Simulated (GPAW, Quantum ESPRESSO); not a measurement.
The Cu L₃ edge of atom 2 in CuRhO2 (R-3m), with 2 O at 1.91 Å (linear, site symmetry -3m), was computed in 2 ways: full core hole (charged cell) and no core hole. Program and functional: GPAW, LDA, Gaussian full width 0.9 eV up to 4 eV, rising linearly to 3.5 eV at 25 eV; cells of 4 and 16 atoms (the run without a hole in the smaller).

Each run is counted from its own lowest empty level or Fermi level and scaled to a mean of 1 over its first 20 eV.

```
E (eV)  run 1  run 2
  -2.0   0.00   0.00
  -1.0   0.01   0.01
   0.0   0.80   0.93
   1.0   3.16   1.43
   2.0   2.25   0.94
   3.0   1.57   0.61
   4.0   0.42   0.42
   5.0   0.83   0.74
   6.0   0.99   0.84
   7.0   0.50   0.53
   8.0   0.59   0.78
   9.0   0.90   0.99
  10.0   0.73   0.82
  11.0   0.78   1.00
  12.0   0.61   0.83
  13.0   0.52   0.73
  14.0   0.62   0.89
  15.0   0.58   0.91
  16.0   0.59   0.93
  17.0   0.78   1.25
  18.0   1.04   1.70
  19.0   1.26   2.01
  20.0   1.32   2.01
  21.0   1.14   1.68
  22.0   0.97   1.42
  23.0   1.00   1.49
  24.0   1.18   1.77
  25.0   1.34   1.98
  26.0   1.39   2.00
  27.0   1.33   1.86
  28.0   1.18   1.62
  29.0   0.99   1.36
  30.0   0.82   1.18
  31.0   0.72   1.10
  32.0   0.72   1.14
```

The database entry behind the starting cell differs from later determinations by our own check (c about 0.4 % long), so it need not match the best structure at ambient conditions.

Which run is which?

Run 1: no core hole (area from −2 to 6 eV 9.7, main maxima 1.0 eV (3.16), 2.5 eV (2.63), 19.7 eV (1.33) and 25.9 eV (1.39)). Run 2: full core hole (charged cell) (area from −2 to 6 eV 5.6, main maxima 0.6 eV (1.58), 2.4 eV (1.08), 19.5 eV (2.06) and 25.6 eV (2.02)). With each curve scaled to its own mean, the area from −2 to 6 eV with the hole is 5.6 against 9.7, and the centre of weight from −1 to 20 eV moves by +2.8 eV (first and strongest maxima below 20 eV: 1.0 eV (3.16), 2.5 eV (2.63) and 19.7 eV (1.33) without the hole, 0.6 eV (1.58), 2.4 eV (1.08) and 19.5 eV (2.06) with it): the weight at the onset falls.

Measured cost of the runs behind these results (GPAW, LDA, spin-polarised, CuRhO2, cutoff 500 eV), all on 4 MPI ranks of Arm Neoverse V2, shared host:

| run | atoms | k-mesh | spectrum's k-mesh | empty bands | core hole | wall time |
| --- | --- | --- | --- | --- | --- | --- |
| SCF | 4 | 9×9×9 | – | – | – | 2.1 min |
| core-level spectrum | 4 | 9×9×9 | 6×6×6 | 36 | – | 5.1 min |
| core-level spectrum | 16 | 3×3×3 | 3×3×3 | 134 | FCH | 4.6 min |

[Banner, clock and machine lines of the logs are left out without a mark of their own.]

[Logs are printed without paths, hosts, clocks, repeated set-up lines and the standing remarks that a program may print on its own settings, such as how far it seeks lower states.]

[Hosts, paths, dates, database ids (printed as entryN), source tags and the programs' standing remarks are cut or masked in the printed files.]

[Lists of maxima count a maximum above −3 eV only where it reaches 4 % of the highest in the window and stands out from its surroundings by 2 % of it (1.5 % where it reaches 55 %); shoulders and weaker maxima are passed over, and of the rest the first, up to two pre-edge ones and the few strongest are named.]

[This study's Quantum ESPRESSO runs used version 7.5.]
